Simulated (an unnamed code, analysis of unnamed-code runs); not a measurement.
# Does V_Cd go to the (001) surface of CaCd2P2?

How does the energy of V_Cd change with depth under the (001) face of CaCd2P2? Model: a cell of 40 host atoms with 1 Cd taken out, a symmetric slab with vacuum.

Main program and level: unnamed code; plane-wave PAW DFT, PBEsol; a slab with vacuum, neutral defects.

This is a report of a sequence of runs, with most program output left out.

## (1) Starting point

The cell holds 39 atoms: 8 Ca, 15 Cd and 16 P. Cell: a = 8.585 Å, b = 8.585 Å, c = 25.000 Å, α = 90.0°, β = 90.0°, γ = 120.0°. It derives from CaCd2P2 (space group P-3m1), repeated 2×2×1. Vacuum lies along c. Nearest the centre at fractional (0.167, 0.334, 0.728): P9 at 2.53 Å, P19 at 2.53 Å, P29 at 2.53 Å, Ca11 at 3.36 Å, Ca31 at 3.36 Å, Ca2 at 3.36 Å, P8 at 3.91 Å, Cd35 at 4.29 Å.

Coordinates:

```xyz
39
Lattice="8.5846 0.0000 0.0000 -4.2923 7.4345 0.0000 0.0000 0.0000 25.0000" Properties=species:S:1:pos:R:3
Ca    0.0011    0.0045    9.0755
Ca    0.0017    0.0049   15.9325
Cd    2.1475    1.2440    6.8066
Cd    0.0013    2.4828   11.5415
Cd    2.1476    1.2439   13.4652
P     0.0011    2.4829    7.3342
P     2.1476    1.2438   10.7099
P     0.0014    2.4829   14.2967
P     2.1475    1.2438   17.6742
Ca   -2.1450    3.7221    9.0751
Ca   -2.1447    3.7221   15.9326
Cd    0.0010    4.9609    6.8059
Cd   -2.1449    6.2001   11.5418
Cd    0.0011    4.9611   13.4657
Cd   -2.1451    6.2001   18.2023
P    -2.1450    6.2002    7.3335
P     0.0013    4.9610   10.7101
P    -2.1448    6.2003   14.2971
P     0.0012    4.9612   17.6742
Ca    4.2937    0.0045    9.0752
Ca    4.2933    0.0047   15.9330
Cd    6.4396    1.2440    6.8058
Cd    4.2939    2.4828   11.5420
Cd    6.4399    1.2437   13.4661
Cd    4.2938    2.4830   18.2020
P     4.2936    2.4831    7.3343
P     6.4398    1.2436   10.7103
P     4.2937    2.4829   14.2970
P     6.4399    1.2440   17.6730
Ca    2.1474    3.7223    9.0749
Ca    2.1473    3.7219   15.9324
Cd    4.2934    4.9613    6.8059
Cd    2.1474    6.1999   11.5424
Cd    4.2937    4.9612   13.4663
Cd    2.1476    6.2004   18.2013
P     2.1471    6.2002    7.3336
P     4.2936    4.9609   10.7103
P     2.1474    6.2001   14.2974
P     4.2936    4.9611   17.6740
```

The cell's shortest repeat is 8.6 Å.

## (2) The clean slab

The slab is cut stoichiometric, symmetric and without a dipole, at the in-plane lattice of the database's bulk structure, and all its atoms relax. Miller indices refer to pymatgen's conventional standard cell, whose axes can be ordered otherwise than in the space-group symbol.

File slab/input.yaml:

```yaml
crystal:
  lattice:
    - [4.292307, 0.0, 0.0]
    - [-2.146153, 3.717247, 0.0]
    - [0.0, 0.0, 25.0]
  atoms:
    - { symbol: Ca, position: [0.0, 0.0, 0.358891] }
    - { symbol: Ca, position: [0.0, 0.0, 0.641109] }
    - { symbol: Cd, position: [0.6666667, 0.3333333, 0.256758] }
    - { symbol: Cd, position: [0.3333333, 0.6666667, 0.461024] }
    - { symbol: Cd, position: [0.6666667, 0.3333333, 0.538976] }
    - { symbol: Cd, position: [0.3333333, 0.6666667, 0.743242] }
    - { symbol: P, position: [0.3333333, 0.6666667, 0.2910098] }
    - { symbol: P, position: [0.6666667, 0.3333333, 0.4267723] }
    - { symbol: P, position: [0.3333333, 0.6666667, 0.5732277] }
    - { symbol: P, position: [0.6666667, 0.3333333, 0.7089902] }
basis:
  ecutwfc: 420
  xc_grid: 2
hamiltonian:
  xc: pbesol
kpoints:
  mp_grid: { grid: [4, 4, 1] }
scf:
  occupations: { method: fermi_dirac, width: 0.01 }
  max_iter: 80
relax:
  f_tol: 0.01
  max_steps: 100
  random_displacement: { amplitude: 0.03, seed: 1420 }
output:
  forces: true
  eigenvalues: true
```

The run is started by

```sh
> dft run input.yaml --threads 8 --pin off --max-ram 18841MiB --backend cpu --events-out ev --progress --plain --runs-dir out
```

Wall time 23 s (8 threads of Arm Neoverse V1, shared host); peak memory 1.3 GiB; 2.9 min of CPU time.

Step by step:

```
step  energy less that of the first step (eV)  largest force component (eV/Å)
   1                                   0.0000                          0.9302
   2                                  -0.2691                          0.2565
   3                                  -0.3207                          0.0898
   4                                  -0.3226                          0.0437
   5                                  -0.3231                          0.0029
   6                                  -0.3231                          0.0028
```

The atoms that moved most (Å, from the sites as typed, ahead of the random displacement, the mean shift of all atoms taken out):

```
atom     dx     dy      dz  length
 Cd6  0.000  0.000  -0.400   0.400
 Cd3  0.000  0.000   0.399   0.399
 Ca1  0.000  0.000   0.109   0.109
 Ca2  0.000  0.000  -0.109   0.109
 P10  0.000  0.000  -0.088   0.088
  P7  0.000  0.000   0.088   0.088
  P8  0.000  0.000   0.034   0.034
  P9  0.000  0.000  -0.034   0.034
```

With the common shift taken out, atoms move by up to 0.40 Å from the bulk-cut sites, and by up to 0.40 Å along the normal.

On a dense mesh the slab's energy differs by 17 meV an atom, so the supercells take one more k-point along each vector.

## (3) Does the supercell reconstruct?

The clean supercell is relaxed from displaced atoms, since a reconstruction that only the larger cell allows would otherwise be counted to the defect.

File pristine.relax/input.yaml:

```yaml
crystal:
  lattice:
    - [8.584614, 0.0, 0.0]
    - [-4.292306, 7.434494, 0.0]
    - [0.0, 0.0, 25.0]
  atoms:
    - { symbol: Ca, position: [0.00047495, 0.0006305, 0.36339091] }
    - { symbol: Ca, position: [0.00046467, 0.00065222, 0.6369177] }
    - { symbol: Cd, position: [0.33380825, 0.16729335, 0.27289036] }
    - { symbol: Cd, position: [0.16714196, 0.3339659, 0.4618607] }
[... 30 atom lines left out ...]
    - { symbol: Cd, position: [0.83380009, 0.66731226, 0.53844859] }
    - { symbol: Cd, position: [0.66712712, 0.83398403, 0.72741591] }
    - { symbol: P, position: [0.66714296, 0.83396151, 0.29469361] }
    - { symbol: P, position: [0.83381098, 0.66729828, 0.42828783] }
    - { symbol: P, position: [0.66713198, 0.83398147, 0.57202117] }
    - { symbol: P, position: [0.83379261, 0.66731838, 0.70561259] }
basis:
  ecutwfc: 420
  xc_grid: 2
hamiltonian:
  xc: pbesol
kpoints:
  mp_grid: { grid: [3, 3, 1] }
scf:
  occupations: { method: fermi_dirac, width: 0.01 }
  max_iter: 80
output:
  forces: true
relax:
  f_tol: 0.015
  max_steps: 80
  random_displacement: { amplitude: 0.05, seed: 1429 }
```

Wall time 2.8 min (8 threads); peak memory 8.7 GiB.

Atoms end at most 0.03 Å from the small cell's positions, so the small cell's structure is at least a local minimum.

## (4) The defect, layer by layer

Each layer's defect is relaxed from random displacements, at more than one total moment, because the electrons or holes left behind may pair or not. Layer 1 is shown in full.

File layer1_M0.relax/input.yaml:

```yaml
crystal:
  lattice:
    - [8.584614, 0.0, 0.0]
    - [-4.292306, 7.434494, 0.0]
    - [0.0, 0.0, 25.0]
  atoms:
    - { symbol: Ca, position: [0.00042491, 0.00060264, 0.36301845] }
    - { symbol: Ca, position: [0.00052591, 0.00065616, 0.63729805] }
    - { symbol: Cd, position: [0.33381797, 0.16733327, 0.27226515] }
    - { symbol: Cd, position: [0.16713344, 0.33395911, 0.46165805] }
    - { symbol: Cd, position: [0.33381731, 0.16730851, 0.53860909] }
    - { symbol: P, position: [0.16711254, 0.33396721, 0.29336959] }
    - { symbol: P, position: [0.33381657, 0.16730043, 0.42839532] }
    - { symbol: P, position: [0.16714857, 0.33396375, 0.57186679] }
[... 27 atom lines left out ...]
    - { symbol: P, position: [0.66710679, 0.83398322, 0.2933427] }
    - { symbol: P, position: [0.83379481, 0.66728725, 0.42841305] }
    - { symbol: P, position: [0.6671202, 0.83395771, 0.57189454] }
    - { symbol: P, position: [0.83380701, 0.66730286, 0.70696101] }
basis:
  ecutwfc: 420
  xc_grid: 2
hamiltonian:
  xc: pbesol
kpoints:
  mp_grid: { grid: [3, 3, 1] }
scf:
  occupations: { method: fermi_dirac, width: 0.01 }
  max_iter: 80
output:
  forces: true
relax:
  f_tol: 0.03
  max_steps: 90
  random_displacement: { amplitude: 0.05, seed: 1421 }
```

Wall time 3.3 min (8 threads); peak memory 8.4 GiB; 26 min of CPU time.

The steps of the relaxation:

```
step  energy less that of the first step (eV)  largest force component (eV/Å)
   1                                   0.0000                          0.6568
   2                                  -0.3135                          0.1490
   3                                  -0.3355                          0.1446
   4                                  -0.3469                          0.0190
   5                                  -0.3469                          0.0191
```

The atoms that moved most (Å, from the sites as typed, ahead of the random displacement, the mean shift of all atoms taken out):

```
atom      dx      dy      dz  length
 Ca2  -0.001   0.086   0.096   0.129
Ca31  -0.075  -0.043   0.095   0.129
Ca11   0.074  -0.044   0.096   0.129
 P39  -0.001   0.000   0.065   0.065
Ca21   0.000   0.000  -0.060   0.060
 P19  -0.001   0.025  -0.049   0.055
  P9   0.021  -0.013  -0.049   0.055
 P29  -0.023  -0.013  -0.047   0.054
```

Final coordinates:

```xyz
39
Lattice="8.5846 0.0000 0.0000 -4.2923 7.4345 0.0000 0.0000 0.0000 25.0000" Properties=species:S:1:pos:R:3
Ca    0.0037    0.0104    9.0826
Ca    0.0021    0.0976   16.0335
Cd    2.1518    1.2497    6.7926
Cd    0.0028    2.4894   11.5383
Cd    2.1493    1.2499   13.4801
P     0.0047    2.4891    7.3197
P     2.1530    1.2483   10.7058
P     0.0024    2.4893   14.2705
P     2.1707    1.2375   17.6310
Ca   -2.1435    3.7292    9.0833
Ca   -2.0688    3.6849   16.0338
Cd    0.0049    4.9674    6.7916
Cd   -2.1549    6.2006   11.5672
Cd    0.0024    4.9681   13.4794
Cd   -2.1025    6.2301   18.2005
P    -2.1410    6.2068    7.3184
P     0.0029    4.9720   10.7058
P    -2.1506    6.2027   14.2988
P     0.0019    4.9929   17.6307
Ca    4.2962    0.0114    9.0878
Ca    4.2952    0.0111   15.8780
Cd    6.4433    1.2502    6.7919
Cd    4.2948    2.5030   11.5668
Cd    6.4404    1.2497   13.4790
Cd    4.2948    2.4413   18.2001
P     4.2967    2.4882    7.3191
P     6.4377    1.2483   10.7055
P     4.2949    2.4975   14.2984
P     6.4192    1.2374   17.6315
Ca    2.1507    3.7290    9.0826
Ca    2.0738    3.6852   16.0330
Cd    4.2970    4.9672    6.7976
Cd    2.1602    6.2001   11.5662
Cd    4.2947    4.9678   13.5101
Cd    2.1068    6.2305   18.2008
P     2.1493    6.2071    7.3185
P     4.2955    4.9678   10.6879
P     2.1554    6.2024   14.2983
P     4.2944    4.9675   17.7443
```

Neighbours of the ideal centre at the end:

```
atom  distance (Å)
 P29         2.564
  P9         2.566
 P19         2.574
 Ca2         3.224
Ca11         3.230
Ca31         3.232
  P8         3.931
Cd35         4.287
Cd15         4.288
Cd25         4.291
```

All relaxations:

```
layer  depth (Å)  moment (μB)    outcome  structures computed  largest displacement from the input (Å)     time
    1       0.00            0  converged                    5                                     0.13  3.3 min
    1       0.00            2  converged                    5                                     0.14  8.9 min
    2       4.74            0  converged                    5                                     0.21    4 min
    2       4.74            2  converged                    4                                     0.18  7.2 min
```

The relaxation ends 8.9 meV an atom lower than the displaced start, with a largest force component of 0.019 eV/Å.

## (5) Energies and states

Single points on the relaxed structures give the energies, all at one sampling, and show where the defect's states lie.

File layer2_M0.point.pbesol/input.yaml:

```yaml
crystal:
  lattice:
    - [8.584614, 0.0, 0.0]
    - [-4.292306, 7.434494, 0.0]
    - [0.0, 0.0, 25.0]
  atoms:
    - { symbol: Ca, position: [-0.00247825, -0.00074588, 0.36518094] }
    - { symbol: Ca, position: [0.00984654, 0.00487244, 0.63280877] }
[... 4 atom lines left out ...]
    - { symbol: P, position: [0.33353787, 0.1673306, 0.42216885] }
    - { symbol: P, position: [0.16892741, 0.33176069, 0.57048935] }
[... 4 atom lines left out ...]
    - { symbol: Cd, position: [0.1785254, 0.85686993, 0.46635319] }
[... 4 atom lines left out ...]
    - { symbol: P, position: [0.16894356, 0.83685554, 0.57056509] }
[... 4 atom lines left out ...]
    - { symbol: Cd, position: [0.6439822, 0.32242741, 0.46635381] }
[... 4 atom lines left out ...]
    - { symbol: P, position: [0.66396079, 0.33192382, 0.57052797] }
[... 10 atom lines left out ...]
    - { symbol: P, position: [0.83425881, 0.66656863, 0.7043942] }
basis:
  ecutwfc: 420
  xc_grid: 2
hamiltonian:
  xc: pbesol
kpoints:
  mp_grid: { grid: [3, 3, 1] }
scf:
  occupations: { method: fermi_dirac, width: 0.01 }
  max_iter: 80
output:
  forces: true
  eigenvalues: true
  eigenstates: { localisation: true }
  populations: true
  write_density: true
  write_potential: true
  volumetric_format: npy
checkpoint:
  write: "../layer2_M0.point.pbesol.run"
  compress: false
  write_wavefunctions: false
  write_every: 100000
```

Run time: 2 min. Hardware: 8 threads; peak memory 8.5 GiB.

From eigenstates.tsv, first k-point; energies on the run's zero. The participation number counts the atoms that a state is spread over, of 39; bands count from 0.

```
spin  band  energy (eV)  occupation  participation  largest share on  share
both   221        2.138        2.00           11.4               P17   0.13
both   222        2.276        2.00           15.8               P17   0.13
both   223        2.277        2.00           15.8               P37   0.16
both   224        2.440        2.00           13.8               P28   0.17
both   225        2.440        2.00           13.7                P8   0.18
both   226        2.518        2.00           25.1                P8   0.06
both   227        2.983        0.00           19.5               P26   0.09
both   228        2.983        0.00           19.5               P16   0.09
both   229        3.228        0.00           19.9               P28   0.10
both   230        3.228        0.00           19.9                P8   0.11
both   231        4.083        0.00           28.5              Cd12   0.05
```

Valence electrons by atom (Löwdin), nearest atoms first, with the excess over far atoms of the same element, which can also hold differences between inequivalent host sites (the log counts sites from 0):

```
atom  distance from the centre (Å)  electrons  excess
  P8                          2.57      6.421  -0.058
 P28                          2.58      6.423  -0.056
 P18                          2.58      6.423  -0.056
  P7                          2.91      6.467  -0.012
Cd23                          2.93     18.819  -0.023
Cd13                          2.93     18.819  -0.023
 Cd4                          2.94     18.818  -0.023
Ca31                          3.37      8.470  -0.012
```

Valence density in the ca plane at fractional y = 0.167, through the centre, with atoms of Cd and P within 0.45 Å of it. It is the smooth field of the valence electrons, not physical close to the nuclei.

Ten steps, logarithmic in the rise over the least value, from '0' (0 e/Å³) to '9' (23 e/Å³), each cell a mean:
```
00112110000011111110112111000001122110000000
01355321000112222111245421000011222210000000
02588631000122222212478742000012222221000000
03799841000122112212589862000012211221000000
02688731000122222212479752000012222221000000
01355421000112222111245521000011222210000000
00122110000011221110112211000001122110000000
00011111000000111100001111100000111110000000
00001111000000011110001111110000011110000000
00001111000000011110001111111000011110000000
00011111000000111110000111100000011110000000
00011110000011111100000000000000111110000000
00133211000112221100000000000001222210000000
01467631000122222100000000000012222221000000
02689851001222122100000000000012211221000000
02689851001222122100000000000012211221000000
01467631000122222100000000000012222221000000
00234311000112221100000000000001222210000000
00011110000011111100000000000000111110000000
00011111000000111110000111100000011110000000
00001111000000011110000111111000011110000000
00001111000000011110001111110000011110000000
00011111000000111100001111100000111110000000
```
Columns run along c (16.0 Å, from fractional 0.22 to 0.86 of the cell), rows up along a (8.6 Å). Atoms in or near the plane, at fractional coordinates: Cd at (0.28, 0.33), P at (0.42, 0.33), P at (0.71, 0.33), Cd at (0.27, 0.83), Cd at (0.54, 0.84), P at (0.43, 0.83), P at (0.70, 0.83).

Electrostatic potential energy in the ca plane at fractional y = 0.167, through the centre, with atoms of Cd and P within 0.45 Å of it. With pseudopotentials it is smooth inside the atoms' cores, unlike the true potential.

Values in eV, 12 rows by 16 columns, each cell a mean:
```
  2  -8   2   5   3  -6   4  -2  -6   4   5   2  -6   6   7   7
 -7 -27  -7   6  -8 -41  -6 -16 -25   1   7 -15 -40   1   8   8
 -5 -24  -5   6  -4 -35  -3 -13 -21   2   7 -10 -33   3   8   8
  5  -2   3   4   4   1   4   2  -1   5   5   4   1   6   7   7
  7   5   4   2   3   4   2   5   5   3   1   3   3   4   7   7
  7   5   4   3   3   4   2   6   6   4   2   4   3   5   7   7
  3  -8   1   5   1  -5   5   7   8   7   5   3  -6   5   8   7
 -5 -27 -10   6 -17 -39   2   8   8   8   7 -11 -42  -1   8   8
 -3 -23  -7   6 -12 -32   3   8   8   8   7  -7 -34   1   8   8
  5  -2   3   5   3   1   4   7   7   6   4   4   1   6   7   7
  7   5   4   2   3   4   1   6   5   3   1   3   3   4   7   7
  7   5   4   2   3   4   3   5   5   4   2   4   3   5   7   7
```
Columns run along c (16.0 Å, from fractional 0.22 to 0.86 of the cell; values clipped at the 3rd and 97th percentile), rows up along a (8.6 Å). Atoms in or near the plane, at fractional coordinates: Cd at (0.28, 0.33), P at (0.42, 0.33), P at (0.71, 0.33), Cd at (0.27, 0.83), Cd at (0.54, 0.84), P at (0.43, 0.83), P at (0.70, 0.83).

Against the clean slab and Cd (hcp):

```
layer  depth (Å)  total moment (μB)  formation energy (eV)  against the deepest layer (eV)
    1       0.00                  0                   2.30                            0.25
    1       0.00                  2                   2.40                            0.34
    2       4.74                  0                   2.06                            0.00
    2       4.74                  2                   2.17                            0.11
```

## (6) Summary of results

| Item | Value |
| --- | --- |
| highest less deepest of the layers obtained (PBEsol) | 0.25 eV |
| layer of the lowest energy (PBEsol) | 2 |

What this shows: Under PBEsol V_Cd is 0.25 eV higher in layer 1 than in layer 2, 4.7 Å down, so of the sites run the one at the surface is the less favoured. The clean slab's gap at this sampling is 0.87 eV. Limits: neutral states alone; one site a layer, which need not be the same crystallographic site in every layer, at most four layers; one defect on one side of the slab, 8.6 Å from its images and with no dipole correction; the deepest layer of so thin a slab is not yet bulk, and the thickness was not varied; the in-plane lattice is the database's, not relaxed here; no adsorbates, no temperature.

[Logs are printed without paths, hosts, clocks, repeated set-up lines and the standing remarks that a program may print on its own settings, such as how far it seeks lower states.]

[Hosts, paths, dates, database ids (printed as entryN), source tags and the programs' standing remarks are cut or masked in the printed files.]

[Maps of the electrostatic potential energy from the unnamed code leave out the sawtooth potential of an applied field or a dipole correction, so their vacuum need not be flat.]
